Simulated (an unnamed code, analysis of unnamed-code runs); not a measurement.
# Cu_i (tetrahedral) (0) in a 64-atom cell of Si (Fd-3m), part 2 of 2

Aim: the structure, spin and electronic states of Cu_i (tetrahedral) in Si (Fd-3m) with charge 0. The model is a cell of 64 host atoms with 1 Cu put in.

unnamed code; plane-wave PAW DFT, r2SCAN; relaxation and single points of a defect supercell.

So far: Starting point; Relaxing the atoms, r2SCAN.

### 3. Levels and charges at this geometry

Level of this step: plane-wave PAW DFT, r2SCAN; single point of a neutral defect supercell on the structure relaxed with r2SCAN (unnamed code).

Defect states can disperse in a cell of this size, so the energy is taken again at a 2×2×2 shifted mesh, on the relaxed structure. This run also reports how far each state near the gap is spread, and the spin density at the nuclei.

The sampling is now a 2×2×2 shifted mesh.

q0_M1.point/input.yaml reads:

```yaml
crystal:
  checkpoint: "../q0_M1.relax_smeared.run"
  host: checkpoint
basis:
  ecutwfc: 500
  xc_grid: 2
hamiltonian:
  xc: r2scan
kpoints:
  mp_grid: { grid: [2, 2, 2], shift: [0.5, 0.5, 0.5] }
magnetization:
  spin_polarized: true
  initial_magnetization: 1
  spin_locking: { lock_magnetization: hard }
scf:
  occupations: { method: fermi_dirac, width: 0.01 }
  max_iter: 80
output:
  forces: true
  eigenvalues: true
  charged_corrections:
    epsilon: 13.23
    static_epsilon: 13.23
    defect_position: [0.5, 0.5, 0.750332]
  eigenstates: { localisation: true }
  populations: true
  efg: {}
checkpoint:
  read: "../q0_M1.relax_smeared.run"
  write: "../q0_M1.point.run"
  compress: false
  write_wavefunctions: false
  write_every: 100000
```

Command:

```console
$ dft run input.yaml --threads 4 --pin off --max-ram 8478MiB --backend cpu --events-out ev --progress --plain --runs-dir out
```

Numbers of over 12 decimals in the logs are rounded to 6 here.

Log:

```text
[...]
crystal.checkpoint: the structure is that of <dir>, a `relax` run, at its step 5: its result, under r2scan at a charge of 0 e; 65 atoms read, 1 with a starting moment; crystal.structure_sha256 for this input is
[...]
Crystal: 65 atoms, lattice volume = 1290.932 Å³
Basis set: ecut = 500 eV, 32795 PW (Γ), exchange–correlation on 160×160×160 points (8 copies of the dense FFT grid, shifted against one another)
Bands: 203, of which v1, the nominal top of the filled ones, is band 138 counted from 1 (137 counted from 0)
Symmetry: 1 space group operations
[...]
k-points: 4 of 8 (time reversal used)
[...]
Stability of the state it starts from, as read at its close in the collinear treatment: not read, because the mixer in use, unlike msr1, does not test its closes by its own steps (another_mixer); its run was given moments
Starting moments: Σ|m| = 1 μB on 1 of 65 sites; this step starts from the density that it was given
[...]
SCF iter  12: F=-47529.648187 eV  HF=-47529.648187 eV  |F-HF|=1.83e-9  |Δ(HF+E_count)|=   1.94e-9  Δρ=4.24e-7 (↑4.24e-7 ↓3.78e-7)  dr2=7.23e-9  dr2_τ=1.30e-11  dr2_m=1.25e-10  M=1.000 μB ∫|m|=1.118 μB  ethr=5.76e-12  ⟨swp⟩=3.0  Hψ=3824  notcnv=0
SCF 1 converged in 12 iterations: F = -47529.648187 eV  dr2 = 7.23e-9
[...]
this state was not tested for a lower state beside it, because the mixer in use, unlike msr1, does not test its closes by its own steps (another_mixer; see scf.mixing.algorithm and scf.lower_state_search)
SCF converged after 12 iterations
Magnetization: 1.0000 μB (138.0000 up, 137.0000 down)
Absolute magnetization: 1.1170 μB (∫|ρ↑−ρ↓|, with the PAW one-centre terms)
[...]
Per-site moments (μB) at R_I (Å): [(0.000431472, 0.968631), (0.000432361, 0.968649), (0.000430715, 0.968668), [... 62 left out ...]
Free energy (F): -47529.648187 eV
[...]
Internal energy: -47529.648187 eV  (E = F + TS)
E sigma→0 (E₀):  -47529.648187 eV
Entropy (-TS):   -0.000000 eV (-0.000 meV/atom)
Fermi energy:    7.063212 (↑ 7.183719, ↓ 6.542982) eV
[...]
--- Forces (eV/Å), atoms counted from 1 ---
  atom   1  Si    -0.00024523     0.00040685     0.03211268
  atom   2  Si    -0.00015739    -0.03222573    -0.00038632
  [... 13 atoms left out ...]
  atom  16  Si    -0.04143833    -0.04154662    -0.04219480
  [... 10 atoms left out ...]
  atom  27  Si     0.00336306    -0.00043055     0.00043819
  [... 3 atoms left out ...]
  atom  31  Si    -0.04151567     0.04107141     0.04111012
  [... 10 atoms left out ...]
  atom  42  Si     0.00025062     0.00360650    -0.00033342
  [... 3 atoms left out ...]
  atom  46  Si     0.04252059    -0.04190374     0.04189602
  [... 2 atoms left out ...]
  atom  49  Si     0.00054540    -0.00008760    -0.00335447
  [... 8 atoms left out ...]
  atom  58  Si     0.00052519    -0.00334464    -0.00087059
  atom  59  Si    -0.00315425    -0.00086145     0.00129373
  [... 1 atom left out ...]
  atom  61  Si     0.04107410     0.04165482    -0.04123428
  [... 3 atoms left out ...]
  atom  65  Cu     0.00040106    -0.00136604     0.00073003
  max |Σ_I F_I| component: 4.22e-3 eV/Å
--- PAW observables at the nuclei: V_zz in 10²¹ V/m², potentials from the cell's mean, atoms counted from 1 ---
  [... 30 lines on atoms farther from the defect left out ...]
  atom  16  Si V_zz =    -1.189959   η = 0.0059   by run symmetry: allowed
            electrostatic potential = -1357.864720 V   contact ρ = 12788.524639 e/Å³   contact ρ_s (e/Å³): all electrons +0.226935, valence +0.224105
  [... 20 lines on atoms farther from the defect left out ...]
  atom  27  Si V_zz =    +1.174984   η = 0.4635   by run symmetry: allowed
[...]
atom  31  Si V_zz =    -1.196324   η = 0.0050   by run symmetry: allowed
[...]
atom  42  Si V_zz =    +1.172651   η = 0.4622   by run symmetry: allowed
[...]
atom  46  Si V_zz =    -1.181795   η = 0.0033   by run symmetry: allowed
[...]
atom  49  Si V_zz =    +1.173543   η = 0.4624   by run symmetry: allowed
[...]
atom  58  Si V_zz =    +1.175978   η = 0.4638   by run symmetry: allowed
[...]
atom  59  Si V_zz =    +1.173707   η = 0.4618   by run symmetry: allowed
[...]
atom  61  Si V_zz =    -1.197484   η = 0.0043   by run symmetry: allowed
[...]
atom  65  Cu V_zz =    -0.000298   η = 0.4920   by run symmetry: allowed
[...]
--- Band table (eV; the first three rows and the last of 8) ---
[...]
[... further k-points left out ...]
--- Löwdin populations: 65 sites ---
  site symbol       q [e]    m [muB]
     0     Si      3.9562     0.0018
     1     Si      3.9562     0.0018
  [... 13 atoms left out ...]
    15     Si      4.0455     0.0140
  [... 10 atoms left out ...]
    26     Si      3.9855     0.0121
  [... 3 atoms left out ...]
    30     Si      4.0455     0.0140
  [... 10 atoms left out ...]
    41     Si      3.9851     0.0121
  [... 3 atoms left out ...]
    45     Si      4.0456     0.0140
  [... 2 atoms left out ...]
    48     Si      3.9853     0.0121
  [... 8 atoms left out ...]
    57     Si      3.9857     0.0121
    58     Si      3.9853     0.0121
  [... 1 atom left out ...]
    60     Si      4.0455     0.0140
  [... 3 atoms left out ...]
    64     Cu     18.3163     0.1192
  spilling = 0.010044 (of n_electrons = 275.000000)
```

Elapsed: 5.7 min, on 4 threads of Arm Neoverse V2, shared host; peak memory 6.9 GiB.

The column dr2 measures how far the density is from self-consistency, as an energy; F and HF (Harris–Foulkes) agree once it is small.

Under r2SCAN at a 2×2×2 shifted mesh the largest force component on this structure is 0.04 eV/Å.

States next to the filling edge at the first k-point, on the run's own zero (eigenstates.tsv). The participation number counts the atoms that a state is spread over, of 65; bands count from 0.

```tsv
spin	band	energy (eV)	occupation	participation	largest share on	share
down	131	5.171	1.00	59.3	Cu65	0.04
down	132	5.441	1.00	55.1	Si20	0.02
down	133	5.516	1.00	51.2	Cu65	0.05
down	134	5.516	1.00	51.2	Cu65	0.05
down	135	5.968	1.00	64.8	Si36	0.02
down	136	5.968	1.00	64.8	Si58	0.02
down	137	7.111	0.00	42.1	Cu65	0.09
down	138	7.373	0.00	64.5	Si18	0.02
down	139	7.373	0.00	64.5	Si61	0.02
down	140	7.689	0.00	60.2	Cu65	0.03
down	141	7.827	0.00	64.7	Si6	0.02
up	132	5.429	1.00	55.0	Si20	0.02
up	133	5.505	1.00	51.4	Cu65	0.05
up	134	5.505	1.00	51.4	Cu65	0.05
up	135	5.956	1.00	64.8	Si36	0.02
up	136	5.956	1.00	64.8	Si60	0.02
up	137	7.016	1.00	38.7	Cu65	0.10
up	138	7.359	0.00	64.4	Si18	0.02
up	139	7.359	0.00	64.4	Si61	0.02
up	140	7.651	0.00	59.9	Cu65	0.03
up	141	7.804	0.00	64.7	Si6	0.02
up	142	7.805	0.00	64.7	Si13	0.02
```

Under r2SCAN at the first k-point of a 2×2×2 shifted mesh, the highest filled state is spin up, spread over 39 of 65 atoms, and the lowest empty one, 0.10 eV above it, is spin down, spread over 42 of 65 atoms.

Valence electrons by atom (Löwdin), nearest atoms first, with the excess over far atoms of the same element, which can also hold differences between inequivalent host sites (the log counts sites from 0):

```tsv
atom	distance from the centre (Å)	electrons	excess
Cu65	0.00	18.316	-
Si31	2.40	4.045	0.087
Si46	2.41	4.046	0.087
Si16	2.41	4.046	0.087
Si61	2.41	4.045	0.087
Si49	2.73	3.985	0.026
Si58	2.74	3.986	0.027
Si27	2.74	3.985	0.027
```

The largest moments in the atoms' spheres: Cu65 0.06, Si36 0.02, Si12 0.02, Si20 0.02, Si60 0.02, Si46 0.01 μB.

Isotropic hyperfine couplings from the contact spin densities (Fermi contact term with core polarisation, no dipolar part), the largest:

```tsv
atom	isotope	distance from the centre (Å)	contact spin density (e/Å³)	A (MHz)
Cu65	63Cu	0.00	9.23	1622.0
Si36	29Si	4.76	0.642	-84.5
Si12	29Si	4.76	0.640	-84.3
Si20	29Si	4.76	0.639	-84.2
Si60	29Si	4.77	0.639	-84.2
Si4	29Si	4.71	0.238	-31.3
Si44	29Si	4.72	0.238	-31.3
Si52	29Si	4.71	0.238	-31.3
Si28	29Si	4.71	0.238	-31.3
Si61	29Si	2.41	0.228	-30.0
```

### 4. A twin run

A result that moves with a numerical setting isn't converged in it, so settings are changed against the first run's last step.

q0_M1.try0/input.yaml reads:

```yaml
crystal:
  lattice:
    - [10.88849286, 0.0, 0.0]
    - [0.0, 10.88849286, 0.0]
    - [0.0, 0.0, 10.88849286]
  atoms:
    - { symbol: Si, position: [0.00021898, -0.00021872, 8.187e-05] }
    - { symbol: Si, position: [0.000232, 0.24968732, 0.24999744] }
[... 13 atom lines left out ...]
    - { symbol: Si, position: [0.37252341, 0.37204762, 0.6222949] }
[... 10 atom lines left out ...]
    - { symbol: Si, position: [0.24878099, 0.49977566, 0.75001769] }
[... 3 atom lines left out ...]
    - { symbol: Si, position: [0.37247028, 0.62752798, 0.87777287] }
[... 10 atom lines left out ...]
    - { symbol: Si, position: [0.50021982, 0.24830077, 0.7500001] }
[... 3 atom lines left out ...]
    - { symbol: Si, position: [0.62789969, 0.3721037, 0.87766369] }
[... 2 atom lines left out ...]
    - { symbol: Si, position: [0.50020576, 0.49978514, 0.00145875] }
[... 3 atom lines left out ...]
    - { symbol: Si, position: [0.62545028, 0.6249758, 0.1256675] }
[... 3 atom lines left out ...]
    - { symbol: Si, position: [0.50027281, 0.49976859, 0.4985539] }
    - { symbol: Si, position: [0.50024304, 0.75121492, 0.7500197] }
    - { symbol: Si, position: [0.75169146, 0.49979542, 0.74995641] }
[... 1 atom line left out ...]
    - { symbol: Si, position: [0.62801115, 0.62754668, 0.62222834] }
[... 3 atom lines left out ...]
    - { symbol: Cu, position: [0.50017669, 0.49999234, 0.74990958], spin: 1.0 }
  host:
    repeats: [2, 2, 2]
    atoms:
      - { symbol: Si, position: [0.0, 0.0, 0.0] }
      - { symbol: Si, position: [0.0, 0.5, 0.5] }
      # ... 6 more atoms of the perfect host
basis:
  ecutwfc: 500
  xc_grid: 2
  ecutrho_ratio: 8
hamiltonian:
  xc: r2scan
kpoints:
  mp_grid: { grid: [1, 1, 1] }
magnetization:
  spin_polarized: true
  initial_magnetization: 1
  spin_locking: { lock_magnetization: hard }
scf:
  occupations: { method: fermi_dirac, width: 0.01 }
  max_iter: 80
output:
  forces: true
  eigenvalues: true
  charged_corrections:
    epsilon: 13.23
    static_epsilon: 13.23
    defect_position: [0.5, 0.5, 0.750332]
```

Log:

```text
[...]
Crystal: 65 atoms, lattice volume = 1290.932 Å³
Basis set: ecut = 500 eV, 32795 PW (Γ), exchange–correlation on 240×240×240 points (8 copies of the dense FFT grid, shifted against one another)
Bands: 203, of which v1, the nominal top of the filled ones, is band 138 counted from 1 (137 counted from 0)
Symmetry: 1 space group operations
[...]
k-points: 1
[...]
Starting moments: Σ|m| = 1 μB on 1 of 65 sites
[...]
SCF iter   1: F=—  HF=-47524.178564 eV  |F-HF|=—  |Δ(HF+E_count)|=         —  Δρ=3.68e-2 (↑3.68e-2 ↓3.00e-2)  dr2=5.13e1  dr2_τ=1.50e-1  dr2_m=2.88e-1  M=1.000 μB ∫|m|=1.527 μB  β_m=1.20  ethr=3.10e-3  ⟨swp⟩=7.0  Hψ=1917  notcnv=0  defer=22
[...]
SCF iter  16: F=-47523.423162 eV  HF=-47523.423162 eV  |F-HF|=1.37e-9  |Δ(HF+E_count)|=   6.57e-9  Δρ=2.49e-7 (↑2.49e-7 ↓2.46e-7)  dr2=2.50e-9  dr2_τ=1.09e-11  dr2_m=1.17e-10  M=1.000 μB ∫|m|=1.300 μB  ethr=3.60e-11  ⟨swp⟩=3.0  Hψ=955  notcnv=0
SCF 1 converged in 16 iterations: F = -47523.423162 eV  dr2 = 2.50e-9
[...]
SCF converged after 16 iterations
Magnetization: 1.0000 μB (138.0000 up, 137.0000 down)
Absolute magnetization: 1.2994 μB (∫|ρ↑−ρ↓|, with the PAW one-centre terms)
[...]
Per-site moments (μB) at R_I (Å): [(3.2045772379767534e-5, 0.968631), (3.63635798496717e-5, 0.968649), (2.835761389983508e-5, 0.968668), [... 62 left out ...]
Free energy (F): -47523.423162 eV
[...]
Internal energy: -47523.423162 eV  (E = F + TS)
E sigma→0 (E₀):  -47523.423162 eV
Fermi energy:    6.694853 (↑ 6.897571, ↓ 6.544819) eV
[...]
--- Forces (eV/Å), atoms counted from 1 ---
  atom   1  Si    -0.00043215     0.00047892     0.00003908
  atom   2  Si    -0.00031464    -0.00024771    -0.00037371
  [... 13 atoms left out ...]
  atom  16  Si     0.00001694    -0.00059122    -0.00079439
  [... 10 atoms left out ...]
  atom  27  Si     0.00093424    -0.00028308     0.00069917
  [... 3 atoms left out ...]
  atom  31  Si    -0.00032714    -0.00034224     0.00014129
  [... 10 atoms left out ...]
  atom  42  Si    -0.00004386     0.00110960    -0.00044840
  [... 3 atoms left out ...]
  atom  46  Si     0.00113786    -0.00072766     0.00044555
  [... 2 atoms left out ...]
  atom  49  Si     0.00007108     0.00025369    -0.00089911
  [... 8 atoms left out ...]
  atom  58  Si     0.00052479    -0.00102555    -0.00083993
  atom  59  Si    -0.00077910    -0.00043078     0.00085264
  [... 1 atom left out ...]
  atom  61  Si     0.00021772     0.00033796    -0.00015691
  [... 3 atoms left out ...]
  atom  65  Cu     0.00035143    -0.00122903     0.00067927
  max |Σ_I F_I| component: 2.49e-5 eV/Å
--- Band table (eV) ---
[...]
```

Run time: 84 s. Hardware: 4 threads; peak memory 4.3 GiB; 5 min of CPU time.

The change under test: basis.ecutrho_ratio = 8. Keys that steer the run, such as step limits, occupations and the start, can differ too, as the input shows.

The energy moves by 0.000 eV against the sound run on this structure.

From the caveats of place-levels on the r2SCAN run of this state at a 2×2×2 shifted mesh, each cut to its opening words:

- charge 0 (1 μB): flagged: stability check not made

### 5. Outcome

```
charge                                                                 : 0
total moment                                                           : 1.00 μB, locked in the input
energy gained in the first finished relaxation of this state as set up : 1.15 eV, from the start as set up
largest displacement from the places given at the start                : 0.05 Å
neighbours of Cu65                                                     : Si 2.41, Si 2.41, Si 2.41, Si 2.41, Si 2.74, Si 2.74, Si 2.74, Si 2.74, Si 2.74, Si 2.74 Å
highest filled state at the first k-point                              : spin up, spread over 39 of 65 atoms
lowest empty state at the first k-point                                : 0.10 eV above it, spin down, spread over 42 of 65 atoms
```

What this shows: At charge 0 the cell relaxes by 1.15 eV from its start (a figure that depends in part on that start) in its first finished relaxation; after the last one (r2SCAN) atoms stand up to 0.05 Å from the places given at the start; at the first k-point the highest filled state is spread over 39 of 65 atoms and the lowest empty one lies 0.10 eV above it. place-levels (r2SCAN) holds charge 0 at 1 μB, and puts (+1/0) at 0.65 eV above the valence top, with a gap of 0.77 eV. The energy fell by 1.146 eV from the randomly displaced start; against the sites as typed, Si61 ends farthest off, by 0.05 Å, once the mean shift is taken out. Under r2SCAN the spin or a carrier reads as spread out; as far as it is, those hyperfine couplings shrink as the cell grows and aren't those of a centre alone. Limits: r2SCAN makes the gap too small and tends to spread out bound carriers.

[Logs are printed without paths, hosts, clocks, repeated set-up lines and the standing remarks that a program may print on its own settings, such as how far it seeks lower states.]

[Hosts, paths, dates, database ids (printed as entryN), source tags and the programs' standing remarks are cut or masked in the printed files.]

[A defect's name tells the site on which it was built; relaxed atoms can leave that site.]

[For some hosts the program warned that the k-mesh of the response run may be too coarse for force constants and the static dielectric constant; such warnings are not shown here.]
